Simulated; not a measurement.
**Bands by layer and vacuum level of the (110) face of CsCl-type AlRu (8-atom slab)**

Wanted: the bands by layer, the work function or ionisation potential, and valence spectra of the (110) face of CsCl-type AlRu (8-atom slab).

Program: an electronic-structure code. Level of theory: DFT, PBEsol, plane-wave PAW, scalar-relativistic; PAW set soft_1. Results are calculated unless marked as measured.

## 1. The structure

The cell holds 8 atoms: 4 Al and 4 Ru. Its edges and angles: a = 2.992 Å, b = 4.231 Å, c = 22.346 Å, α = 90.0°, β = 90.0°, γ = 90.0°. It derives from AlRu. How the cell was made: stoichiometric; both faces alike; atoms in the cell: 8. Regions: L1, 2 atoms (1 Al and 1 Ru); L2, 2 atoms (1 Al and 1 Ru); L3, 2 atoms (1 Al and 1 Ru); rest, 2 atoms (1 Al and 1 Ru). Vacuum lies along c.

## 2. Relaxing the atoms

The cut or typed positions aren't at rest, and spectra shift with geometry, so the relaxation comes first. 4 atoms are held to stand for the bulk.

File input.yaml:

```yaml
crystal:
  lattice:
    - [2.9916, 0.0, 0.0]
    - [0.0, 4.2307612932, 0.0]
    - [0.0, 0.0, 22.3461419398]
  atoms:
    - { symbol: Al, position: [1.0, 0.0, 0.641996367] }
    - { symbol: Ru, position: [0.5, 0.5, 0.641996367] }
    - { symbol: Al, position: [1.0, 0.5, 0.547332122] }
    - { symbol: Ru, position: [0.5, 0.0, 0.547332122] }
    - { symbol: Al, position: [1.0, 0.0, 0.452667878] }
    - { symbol: Ru, position: [0.5, 0.5, 0.452667878] }
    - { symbol: Al, position: [1.0, 0.5, 0.358003633] }
    - { symbol: Ru, position: [0.5, 0.0, 0.358003633] }
kpoints:
  mp_grid: { grid: [10, 8, 1] }
scf:
  occupations: { method: fermi_dirac, width: 0.05 }
  n_extra_bands: 8
hamiltonian:
  xc: pbesol
  pseudopotentials: { kind: paw, paw: { folder: soft_1 }, xc_functional: pbe }
output:
  forces: true
  write_potential: true
  volumetric_format: []
relax:
  f_tol: 0.03
  max_steps: 45
  constraints: [{ sites: [2, 3, 4, 5] }]
```

The run is started by

```sh
dft run input.yaml --threads 4 --pin off --max-ram 11264MiB --backend cpu --events-out ev --progress --plain --runs-dir out
```

Numbers of over 12 decimals in the logs are rounded to 6 here.

The log of the run:

```text
scf.n_extra_bands = 8 over 38 filled bands (N_el = 76.0): the run solves 46 bands
Engine: dft, aarch64-unknown-linux-gnu
Pseudopotentials: kind: paw
Pseudopotential: Al, paw, valence charge 3, recommended cutoff 420 eV (normal), soft_1/Al.paw
Pseudopotential: Ru, paw, valence charge 16, recommended cutoff 420 eV (normal), soft_1/Ru.paw
Functional definition: PBEsol
  exchange = pbesol_x
  correlation = pbesol_c
Crystal: 8 atoms, lattice volume = 282.829 Å³
Basis set: ecut = 420 eV, 5449 PW (Γ), exchange–correlation on 40×60×300 points (8 copies of the dense FFT grid, shifted against one another)
Bands: 46, of which v1, the nominal top of the filled ones, is band 38 counted from 1 (37 counted from 0)
Symmetry: 8 space group operations
Space group: Pmma (ITA 51), of the structure as read, at distance tolerance 6.6e-5 Å
k-points: 30 of 80
Non-local potential: Al, projectors of the file, l = 0: 2, l = 1: 2, l = 2: 1
Non-local potential: Ru, projectors of the file, l = 0: 3, l = 1: 2, l = 2: 2, l = 3: 1
PAW form: soft (Blöchl's): semilocal exchange-correlation on the pseudo side does not see the compensation charge
PAW frozen core: Al, regenerated for the run's functional, and the local potential with it (the file was generated under x = pbe(κ = 0.804, μ = 0.219515), c = pbe(β = 0.066725))
PAW frozen core: Ru, regenerated for the run's functional, and the local potential with it (the file was generated under x = pbe(κ = 0.804, μ = 0.219515), c = pbe(β = 0.066725))
PAW one-centre angular grid: Al, 110 points (default); XC on 64 Gauss nodes
PAW one-centre angular grid: Ru, 590 points (default); XC on 64 Gauss nodes
Initial density: superposition of atomic densities (neutral atoms: chi_scale 0, normalization atom)
Initial wavefunctions: pseudopotential atomic-orbital guess
Functional: x = pbesol(κ = 0.804, μ = 0.123457), c = pbesol(β = 0.046)
SCF iter   1: F=—  HF=-25370.035348 eV  |F-HF|=—  |Δ(HF+E_count)|=         —  Δρ=6.35e-2  dr2=3.14e1  ethr=3.10e-3  ⟨swp⟩=11.4  Hψ=7103  notcnv=0  defer=4
preconditioner: auto → LDOS  [metal: Δε(μ)=0.014 eV  Ē_g=5.431 eV  σ=0.050 eV  W_gap=0.07  n_scr=46 (ndim 8)  ℏωp=14.6 eV  f_vac=0.525  D(μ)=6.23/eV (n_scr^D=32)  β→1.0]
SCF iter   2: F=—  HF=-25369.860734 eV  |F-HF|=—  |Δ(HF+E_count)|=   1.75e-1  Δρ=7.04e-2  dr2=2.49e1  ethr=3.10e-3  ⟨swp⟩=5.2  Hψ=3954  notcnv=0  defer=31
SCF iter   3: F=—  HF=-25365.444696 eV  |F-HF|=—  |Δ(HF+E_count)|=    4.42e0  Δρ=7.51e-3  dr2=5.06e-1  ethr=3.10e-3  ⟨swp⟩=3.9  Hψ=3362  notcnv=0  defer=26
SCF iter   4: F=—  HF=-25365.416384 eV  |F-HF|=—  |Δ(HF+E_count)|=   2.83e-2  Δρ=2.66e-3  dr2=3.70e-2  ethr=6.65e-4  ⟨swp⟩=2.5  Hψ=2432  notcnv=0  defer=24
SCF iter   5: F=—  HF=-25365.414569 eV  |F-HF|=—  |Δ(HF+E_count)|=   1.81e-3  Δρ=7.67e-4  dr2=4.02e-3  ethr=4.86e-5  ⟨swp⟩=2.5  Hψ=2238  notcnv=0  defer=25
SCF iter   6: F=—  HF=-25365.414305 eV  |F-HF|=—  |Δ(HF+E_count)|=   2.64e-4  Δρ=3.10e-4  dr2=7.26e-4  ethr=5.28e-6  ⟨swp⟩=3.3  Hψ=2739  notcnv=0  defer=24
SCF iter   7: F=—  HF=-25365.414241 eV  |F-HF|=—  |Δ(HF+E_count)|=   6.41e-5  Δρ=6.64e-5  dr2=3.00e-5  ethr=9.55e-7  ⟨swp⟩=2.6  Hψ=2270  notcnv=0  defer=24
SCF iter   8: F=-25365.414257 eV  HF=-25365.414258 eV  |F-HF|=1.10e-6  |Δ(HF+E_count)|=   1.70e-5  Δρ=2.52e-5  dr2=4.06e-6  ethr=2.96e-8  ⟨swp⟩=13.2  Hψ=13165  notcnv=0
SCF 1 converged in 8 iterations: F = -25365.414257 eV  dr2 = 4.06e-6
  Residual-converged pass: ⟨swp⟩=1.0  Hψ=1500  notcnv=0  max |occ|·‖R‖ = 7.1e-9 eV (tolerance 1.0e-8 eV)  dr2=4.06e-6  dr2_onsite=5.17e-8  max |Δocc| = 2.1e-10
  greatest PAW one-centre occupation: 1.000 electrons in one spin orbital (limit 2), on the Ru atom at site 5 (counted from 0), in its partial waves of l = 0
relax step   1: F+E_penalty+E_count = -25365.41425709 eV  Δ(F+E_penalty+E_count) = +0.000e0 eV  max|allowed force component| = 3.316e-1 eV/Å  Δτ_max = 0.0000 Å  (8 SCF iters, dr2 threshold 2.25e-5 eV, accepted)
Initial density: handed on by an earlier stage of this run
Initial wavefunctions: those handed on with the density
iter 1 solved again at ethr=8.94e-5 eV; its pass at ethr=3.10e-3 eV (dr2=6.80e-2 eV) is discarded
SCF iter   1: F=—  HF=-25365.438578 eV  |F-HF|=—  |Δ(HF+E_count)|=         —  Δρ=3.22e-3  dr2=6.75e-2  ethr=8.94e-5  ⟨swp⟩=2.3  Hψ=5247  notcnv=0  defer=24
preconditioner: auto → LDOS  [metal: Δε(μ)=0.004 eV  Ē_g=5.010 eV  σ=0.050 eV  W_gap=0.02  n_scr=46 (ndim 8)  ℏωp=14.6 eV  f_vac=0.540  D(μ)=8.22/eV (n_scr^D=56)  β→1.0]
SCF iter   2: F=—  HF=-25365.435132 eV  |F-HF|=—  |Δ(HF+E_count)|=   3.45e-3  Δρ=1.83e-3  dr2=1.91e-2  ethr=8.88e-5  ⟨swp⟩=2.5  Hψ=2271  notcnv=0  defer=25
SCF iter   3: F=—  HF=-25365.431699 eV  |F-HF|=—  |Δ(HF+E_count)|=   3.43e-3  Δρ=7.56e-4  dr2=4.12e-3  ethr=2.52e-5  ⟨swp⟩=2.4  Hψ=2341  notcnv=0  defer=24
SCF iter   4: F=—  HF=-25365.430788 eV  |F-HF|=—  |Δ(HF+E_count)|=   9.11e-4  Δρ=1.80e-4  dr2=3.56e-4  ethr=5.42e-6  ⟨swp⟩=2.7  Hψ=2671  notcnv=0  defer=26
SCF iter   5: F=—  HF=-25365.430781 eV  |F-HF|=—  |Δ(HF+E_count)|=   7.02e-6  Δρ=7.00e-5  dr2=2.53e-5  ethr=4.68e-7  ⟨swp⟩=1.9  Hψ=1889  notcnv=0  defer=26
SCF iter   6: F=-25365.430788 eV  HF=-25365.430788 eV  |F-HF|=6.91e-7  |Δ(HF+E_count)|=   7.46e-6  Δρ=2.25e-5  dr2=2.66e-6  ethr=9.04e-9  ⟨swp⟩=12.8  Hψ=12850  notcnv=0
SCF 2 converged in 6 iterations: F = -25365.430788 eV  dr2 = 2.66e-6
  Residual-converged pass: ⟨swp⟩=1.0  Hψ=1500  notcnv=0  max |occ|·‖R‖ = 7.0e-9 eV (tolerance 1.0e-8 eV)  dr2=2.66e-6  dr2_onsite=4.88e-8  max |Δocc| = 2.4e-10
relax step   2: F+E_penalty+E_count = -25365.43078777 eV  Δ(F+E_penalty+E_count) = -1.653e-2 eV  max|allowed force component| = 4.274e-2 eV/Å  Δτ_max = 0.0493 Å  (6 SCF iters, dr2 threshold 6.87e-6 eV, accepted)
SCF iter   1: F=—  HF=-25365.431155 eV  |F-HF|=—  |Δ(HF+E_count)|=         —  Δρ=3.27e-4  dr2=4.90e-4  ethr=8.20e-6  ⟨swp⟩=2.4  Hψ=2795  notcnv=0  defer=28
preconditioner: auto → LDOS  [metal: Δε(μ)=0.012 eV  Ē_g=4.990 eV  σ=0.050 eV  W_gap=0.06  n_scr=46 (ndim 8)  ℏωp=14.6 eV  f_vac=0.540  D(μ)=8.12/eV (n_scr^D=56)  β→1.0]
SCF iter   2: F=—  HF=-25365.431096 eV  |F-HF|=—  |Δ(HF+E_count)|=   5.93e-5  Δρ=1.66e-4  dr2=1.50e-4  ethr=6.44e-7  ⟨swp⟩=3.1  Hψ=2916  notcnv=0  defer=27
SCF iter   3: F=—  HF=-25365.431078 eV  |F-HF|=—  |Δ(HF+E_count)|=   1.77e-5  Δρ=6.31e-5  dr2=2.72e-5  ethr=1.98e-7  ⟨swp⟩=2.1  Hψ=2111  notcnv=0  defer=27
SCF iter   4: F=—  HF=-25365.431014 eV  |F-HF|=—  |Δ(HF+E_count)|=   6.43e-5  Δρ=1.28e-5  dr2=1.58e-6  ethr=3.58e-8  ⟨swp⟩=2.1  Hψ=2047  notcnv=0  defer=27
SCF iter   5: F=—  HF=-25365.431014 eV  |F-HF|=—  |Δ(HF+E_count)|=   2.66e-8  Δρ=4.86e-6  dr2=1.45e-7  ethr=2.07e-9  ⟨swp⟩=2.0  Hψ=2050  notcnv=0  defer=27
SCF iter   6: F=-25365.431014 eV  HF=-25365.431014 eV  |F-HF|=2.58e-8  |Δ(HF+E_count)|=   1.82e-7  Δρ=2.18e-6  dr2=1.85e-8  ethr=1.32e-10  ⟨swp⟩=10.6  Hψ=10687  notcnv=0
SCF 3 converged in 6 iterations: F = -25365.431014 eV  dr2 = 1.85e-8
relax step   3: F+E_penalty+E_count = -25365.43101396 eV  Δ(F+E_penalty+E_count) = -2.262e-4 eV  max|allowed force component| = 2.303e-3 eV/Å  Δτ_max = 0.0050 Å  (6 SCF iters, accepted)
NSCF: frozen V_eff on 30 k-points
the search or the solves at the SCF's close seem to have found levels that the self-consistency loop had missed (the run counts 1). By its estimate they hold under 1e-12 electrons; where the run keeps them, the occupations were computed again with them
WARN: The input density's exchange-correlation potential varies sharply where the density is thin. Do not read a vacuum level from v_tot or v_xc, or from such a field of the output density. On a cell that repeats whose density bears no net charge and no dipole along the vacuum's axis use v_es (v_loc + v_h of the components); under efield.dipole_correction with no amplitude use v_es + v_field, which holds any external [...]
SCF converged after 6 iterations
Free energy (F): -25365.431014 eV
Harris-Foulkes:  -25365.431014 eV  (|F-HF|=2.58e-8)
Internal energy: -25365.366068 eV  (E = F + TS)
E sigma→0 (E₀):  -25365.398541 eV
Entropy (-TS):   -0.064946 eV (-8.118 meV/atom)
Fermi energy:    3.161161 eV
--- Per-component energies (eV) ---
  E_band       = -1455.732276
  E_kinetic    = 1942.048383
  E_local      = -68800.165474  (includes V_loc(G=0)·N_el)
  E_nonlocal   = 1713.187082
  E_hartree    = 32918.386501
  E_xc         = -825.878175
  E_vxc        = -975.068442  (∫ρ·V_xc dr)
  E_paw        = -15594.718906  (= ΣΔE_a)
  E_vpaw       = -1172.521583  (= ΣTr[D̂ρ^β])
  E_aug_tail   = 0.002572  (compensation charges beyond the density's cutoff)
  E_ewald      = 23280.682206
  E_core_change = 1.089743  (= ΣΔE_core)
  E_smearing   = -0.064946  (= −TS)
  E_closure    = -0.000000  (closes the sum)
  Σ components = -25365.431014   (vs F -25365.431014, Δ=0.00e0)
--- Forces (eV/Å), atoms counted from 1 ---
  atom   1  Al     0.00000000    -0.00000000    -0.00230306
  atom   2  Ru     0.00000000     0.00000000     0.00205886
  atom   3  Al     0.00000000    -0.00000000    -0.19323058
  atom   4  Ru     0.00000000    -0.00000000    -0.31347067
  atom   5  Al     0.00000000     0.00000000     0.19323058
  atom   6  Ru     0.00000000     0.00000000     0.31347067
  atom   7  Al     0.00000000     0.00000000     0.00230306
  atom   8  Ru     0.00000000    -0.00000000    -0.00205886
  max |Σ_I F_I| component: 6.42e-17 eV/Å
--- Band table (eV; the first three rows and the last of 30) ---
  k-point 0: bands = [... 34 lower, 2.4449, 2.9528, 2.9862, 3.0716, 3.1756, 3.2137, 3.2891, 3.3534, ... 4 higher]
  k-point 1: bands = [... 34 lower, 2.4527, 2.9074, 2.9307, 3.0211, 3.2883, 3.3005, 3.3076, 3.3605, ... 4 higher]
  k-point 2: bands = [... 34 lower, 2.4261, 2.4934, 2.8860, 3.1546, 3.3172, 3.3686, 3.4106, 3.5372, ... 4 higher]
  k-point 29: bands = [... 34 lower, 2.7257, 2.7257, 2.7733, 2.7733, 3.7520, 3.7520, 4.4588, 4.4588, ... 4 higher]
--- Relaxed structure (3 steps of the walk, 3 accepted, 0 SCFs on fresh bases) ---
  F+E_penalty+E_count = -25365.43101396 eV   max|allowed force component| = 2.303e-3 eV/Å
  atoms:
    - { symbol: Al, position: [1.0, -2.7131883148102863e-19, 0.641071] }
    - { symbol: Ru, position: [0.5, 0.500000, 0.640016] }
    - { symbol: Al, position: [1.0, 0.500000, 0.547332122] }
    - { symbol: Ru, position: [0.5, 0.0, 0.547332122] }
    - { symbol: Al, position: [1.0, 0.0, 0.452667878] }
    - { symbol: Ru, position: [0.5, 0.500000, 0.452667878] }
    - { symbol: Al, position: [1.0, 0.500000, 0.358929] }
    - { symbol: Ru, position: [0.5, 5.806751758196212e-19, 0.359984] }
```

Elapsed: 22 s, on 4 threads of Arm Neoverse V1, shared host; peak memory 0.81 GiB; 86 s of CPU time.

Step by step:

```tsv
step	energy less that of the first step (eV)	largest force component (eV/Å)
1	0.0000	0.3316
2	-0.0165	0.0427
3	-0.0168	0.0023
```

Forces are held to the 8 operations that the run works with; a distortion that breaks them can't arise in this run.

The atoms that moved most (Å):

```tsv
atom	dx	dy	dz	length
Ru2	0.000	0.000	-0.044	0.044
Ru8	0.000	0.000	0.044	0.044
Al7	0.000	0.000	0.021	0.021
Al1	0.000	0.000	-0.021	0.021
```

The relaxed structure:

```cif
data_structure
_symmetry_space_group_name_H-M 'P 1'
_symmetry_Int_Tables_number 1
_cell_length_a 2.9916
_cell_length_b 4.2308
_cell_length_c 22.3461
_cell_angle_alpha 90.000
_cell_angle_beta 90.000
_cell_angle_gamma 90.000
_cell_volume 282.83
loop_
_atom_site_label
_atom_site_type_symbol
_atom_site_fract_x
_atom_site_fract_y
_atom_site_fract_z
_atom_site_occupancy
Al1 Al 0.00000 0.00000 0.64107 1
Ru2 Ru 0.50000 0.50000 0.64002 1
Al3 Al 0.00000 0.50000 0.54733 1
Ru4 Ru 0.50000 0.00000 0.54733 1
Al5 Al 0.00000 0.00000 0.45267 1
Ru6 Ru 0.50000 0.50000 0.45267 1
Al7 Al 0.00000 0.50000 0.35893 1
Ru8 Ru 0.50000 0.00000 0.35998 1
```

Numbers from this step:

```
free energy               : -25365.4310 eV
energy at zero smearing   : -25365.3985 eV
smearing term TS          : 0.06495 eV
Fermi energy              : 3.161 eV
symmetry operations       : 8
work function, upper face : 4.773 eV
work function, lower face : 4.773 eV
```

The relaxation ends 2.1 meV an atom lower, with a largest force component of 0.0023 eV/Å on the free atoms.

## 3. Layer-resolved bands, DOS and potential

This is the main run. States are solved along the surface zone's path and weighed by where they lie along the normal, since photoemission sees the top layers.

File input.yaml:

```yaml
crystal:
  lattice:
    - [2.9916, 0.0, 0.0]
    - [0.0, 4.2307612932, 0.0]
    - [0.0, 0.0, 22.3461419398]
  atoms:
    - { symbol: Al, position: [1.0, 0.0, 0.6410709965] }
    - { symbol: Ru, position: [0.5, 0.5, 0.6400158937] }
    - { symbol: Al, position: [1.0, 0.5, 0.547332122] }
    - { symbol: Ru, position: [0.5, 0.0, 0.547332122] }
    - { symbol: Al, position: [1.0, 0.0, 0.452667878] }
    - { symbol: Ru, position: [0.5, 0.5, 0.452667878] }
    - { symbol: Al, position: [1.0, 0.5, 0.3589290035] }
    - { symbol: Ru, position: [0.5, 0.0, 0.3599841063] }
kpoints:
  mp_grid: { grid: [12, 10, 1] }
scf:
  occupations: { method: fermi_dirac, width: 0.05 }
  n_extra_bands: 8
hamiltonian:
  xc: pbesol
  pseudopotentials: { kind: paw, paw: { folder: soft_1 }, xc_functional: pbe }
output:
  forces: true
  write_potential: true
  volumetric_format: []
  dos:
    projected: true
    de: 0.05
    e_range: [-30, 12]
    method: { smearing: { sigma: 0.15, scheme: gaussian } }
  eigenstates:
    kpoints:
      - [0.5, 0.0, 0.0]
      - [0.46428571, 0.0, 0.0]
      - [0.42857143, 0.0, 0.0]
      - [0.39285714, 0.0, 0.0]
      - [0.35714286, 0.0, 0.0]
      - [0.32142857, 0.0, 0.0]
      # [... 40 more points ...]
      - [0.5, 0.1, 0.0]
      - [0.5, 0.05, 0.0]
    e_range: [-8.0, 4.0]
    unfold:
      supercell_matrix: [[1, 0, 0], [0, 1, 0], [0, 0, 1]]
      layers: { axis: 3, edges: [0.179927, 0.430139, 0.569861, 0.57121, 0.820072] }
```

The log of the run:

```text
[...]
Crystal: 8 atoms, lattice volume = 282.829 Å³
Basis set: ecut = 420 eV, 5449 PW (Γ), exchange–correlation on 40×60×300 points (8 copies of the dense FFT grid, shifted against one another)
Bands: 46, of which v1, the nominal top of the filled ones, is band 38 counted from 1 (37 counted from 0)
Symmetry: 8 space group operations
[...]
k-points: 42 of 120
[...]
SCF iter   1: F=—  HF=-25370.111281 eV  |F-HF|=—  |Δ(HF+E_count)|=         —  Δρ=6.29e-2  dr2=3.04e1  ethr=3.10e-3  ⟨swp⟩=11.8  Hψ=10055  notcnv=0  defer=5
[...]
SCF iter  10: F=-25365.442004 eV  HF=-25365.442004 eV  |F-HF|=5.79e-8  |Δ(HF+E_count)|=   2.31e-7  Δρ=1.61e-6  dr2=9.13e-9  ethr=1.32e-10  ⟨swp⟩=21.2  Hψ=17946  notcnv=0
SCF 1 converged in 10 iterations: F = -25365.442004 eV  dr2 = 9.13e-9
[...]
NSCF: frozen V_eff on 48 k-points
WARN: The output density's exchange-correlation potential varies sharply where the density is thin. Do not read a vacuum level from v_tot or v_xc, or from such a field of the output density. On a cell that repeats whose density bears no net charge and no dipole along the vacuum's axis use v_es (v_loc + v_h of the components); under efield.dipole_correction with no amplitude use v_es + v_field, which holds any externa [...]
SCF converged after 10 iterations
Free energy (F): -25365.442004 eV
[...]
Internal energy: -25365.383302 eV  (E = F + TS)
E sigma→0 (E₀):  -25365.412653 eV
Entropy (-TS):   -0.058702 eV (-7.338 meV/atom)
Fermi energy:    3.164352 eV
[...]
--- Forces (eV/Å), atoms counted from 1 ---
  atom   1  Al     0.00000000    -0.00000000    -0.00435034
  atom   2  Ru    -0.00000000     0.00000000     0.00088495
  atom   3  Al     0.00000000    -0.00000000    -0.22408649
  atom   4  Ru    -0.00000000    -0.00000000    -0.29405191
  atom   5  Al     0.00000000     0.00000000     0.22408649
  atom   6  Ru     0.00000000     0.00000000     0.29405191
  atom   7  Al     0.00000000     0.00000000     0.00435034
  atom   8  Ru    -0.00000000    -0.00000000    -0.00088495
  max |Σ_I F_I| component: 4.25e-17 eV/Å
--- Band table (eV; the first three rows and the last of 42) ---
  k-point 0: bands = [... 34 lower, 2.4499, 2.9545, 2.9889, 3.0785, 3.1785, 3.2212, 3.2953, 3.3554, ... 4 higher]
  k-point 1: bands = [... 34 lower, 2.4572, 2.9490, 2.9665, 3.0007, 3.2726, 3.3035, 3.3167, 3.3188, ... 4 higher]
  k-point 2: bands = [... 34 lower, 2.4540, 2.6936, 2.8940, 3.1069, 3.3168, 3.3228, 3.3709, 3.4778, ... 4 higher]
  k-point 41: bands = [... 34 lower, 2.7316, 2.7316, 2.7793, 2.7793, 3.7537, 3.7537, 4.4638, 4.4638, ... 4 higher]
```

Wall time 24 s (4 threads); peak memory 0.92 GiB.

The column dr2 measures how far the density is from self-consistency, as an energy; F and HF (Harris–Foulkes) agree once it is small.

Numbers from this step:

```yaml
free_energy: -25365.4420 eV
energy_at_zero_smearing: -25365.4127 eV
smearing_term_ts: 0.05870 eV
fermi_energy: 3.164 eV
zero_of_energy: Fermi level
share_of_occupied_states_in_no_projected_shell: 0.0105 of the occupied states in the window
dos_at_the_fermi_level: 7.267 states/eV/cell
work_function_upper_face: 4.766 eV
work_function_lower_face: 4.766 eV
```

A(k,E), total over k along the path and E. Zero: Fermi level.

Values in eV⁻¹, 12 rows by 16 columns, each cell a mean:
```
2.6 1.2 1.0 0.3 1.0 1.1 1.7 1.2 0.9 0.4 0.4 1.1 2.2 2.7 4.3 3.2
1.9 1.5 1.2 1.1 0.3 0.3 0.3 0.4 0.5 1.8 2.1 2.1 2.4 2.9 1.6 1.9
2.8 2.5 2.7 3.3 3.7 4.0 4.5 4.6 4.0 1.1 0.4 0.9 2.4 3.0 2.7 2.7
4.0 4.8 3.9 5.7 7.2 6.5 4.4 2.9 2.9 4.2 4.7 6.1 6.0 4.5 3.5 3.9
1.4 2.8 5.4 5.2 5.4 5.9 6.6 7.4 7.4 6.5 6.5 5.5 4.8 4.1 3.4 1.5
4.5 4.2 3.6 2.5 1.8 1.8 2.6 2.7 3.1 5.5 6.1 5.2 3.3 4.3 4.1 4.4
1.9 2.1 4.7 5.6 4.1 3.4 3.1 3.3 3.2 3.2 2.9 3.2 4.2 3.1 2.2 2.0
3.4 4.2 2.0 1.3 2.5 3.1 2.4 2.1 1.7 1.3 2.2 1.9 1.9 2.2 3.3 3.4
3.6 1.9 0.5 0.2 0.2 0.2 1.1 1.6 2.1 1.4 0.4 0.4 0.7 1.7 2.7 3.2
2.4 1.2 1.8 1.2 0.9 1.0 1.7 1.4 1.4 2.0 2.3 3.3 3.4 3.0 2.9 3.2
0.6 1.2 0.5 1.0 1.3 1.2 0.7 1.7 1.2 1.7 2.0 0.9 0.5 0.4 0.2 0.2
0.1 0.8 0.9 0.6 0.1 0.3 1.0 1.1 1.9 0.8 0.1 0.1 0.1 0.1 0.1 0.1
```
Columns: k along the path (Å⁻¹) from 0 to 3.59; rows upwards: E (eV) from -7.7 to 2.55.

A(k,E), top over k along the path and E. Zero: Fermi level.

Values in eV⁻¹, 12 rows by 16 columns, each cell a mean:
```
0.66 0.40 0.33 0.11 0.23 0.25 0.40 0.36 0.27 0.15 0.12 0.26 0.41 0.58 1.16 0.80
0.53 0.56 0.42 0.39 0.09 0.09 0.10 0.13 0.20 0.66 0.71 0.68 0.78 0.83 0.43 0.52
0.83 0.71 0.97 1.26 1.37 1.47 1.66 1.64 1.37 0.36 0.11 0.28 0.76 1.08 0.87 0.82
1.27 1.49 1.20 1.60 2.47 2.30 1.53 1.02 1.04 1.34 1.49 2.01 2.01 1.47 1.11 1.24
0.41 0.75 1.52 1.85 1.52 1.59 1.85 2.07 2.15 2.06 2.02 1.70 1.55 1.28 1.11 0.44
1.65 1.69 1.50 0.83 0.47 0.50 0.81 0.89 0.99 1.66 2.01 1.71 1.02 1.31 1.32 1.59
0.59 0.58 1.18 1.51 1.43 1.17 0.94 0.92 0.88 0.85 0.70 0.80 1.15 0.95 0.74 0.64
1.16 1.14 0.46 0.24 0.41 0.65 0.60 0.55 0.45 0.36 0.54 0.45 0.44 0.55 1.03 1.19
0.81 0.47 0.12 0.05 0.05 0.06 0.35 0.51 0.63 0.39 0.11 0.13 0.27 0.54 0.73 0.72
0.64 0.36 0.51 0.30 0.22 0.25 0.48 0.49 0.53 0.75 0.85 1.03 0.96 0.80 0.71 0.79
0.13 0.39 0.19 0.35 0.43 0.40 0.20 0.51 0.41 0.40 0.40 0.16 0.10 0.08 0.06 0.05
0.02 0.17 0.33 0.24 0.04 0.11 0.38 0.28 0.41 0.18 0.03 0.02 0.02 0.02 0.02 0.02
```
Columns: k along the path (Å⁻¹) from 0 to 3.59; rows upwards: E (eV) from -7.7 to 2.55.

(Part 1 of 2 ends here.)

[Logs are printed without paths, hosts, clocks, repeated set-up lines and the standing remarks that a program may print on its own settings, such as how far it seeks lower states.]

[Hosts, paths, dates, database ids (printed as entryN), source tags and the programs' standing remarks are cut or masked in the printed files.]

[Maps of the electrostatic potential energy from the program leave out the sawtooth potential of an applied field or a dipole correction, so their vacuum need not be flat; work functions include it.]
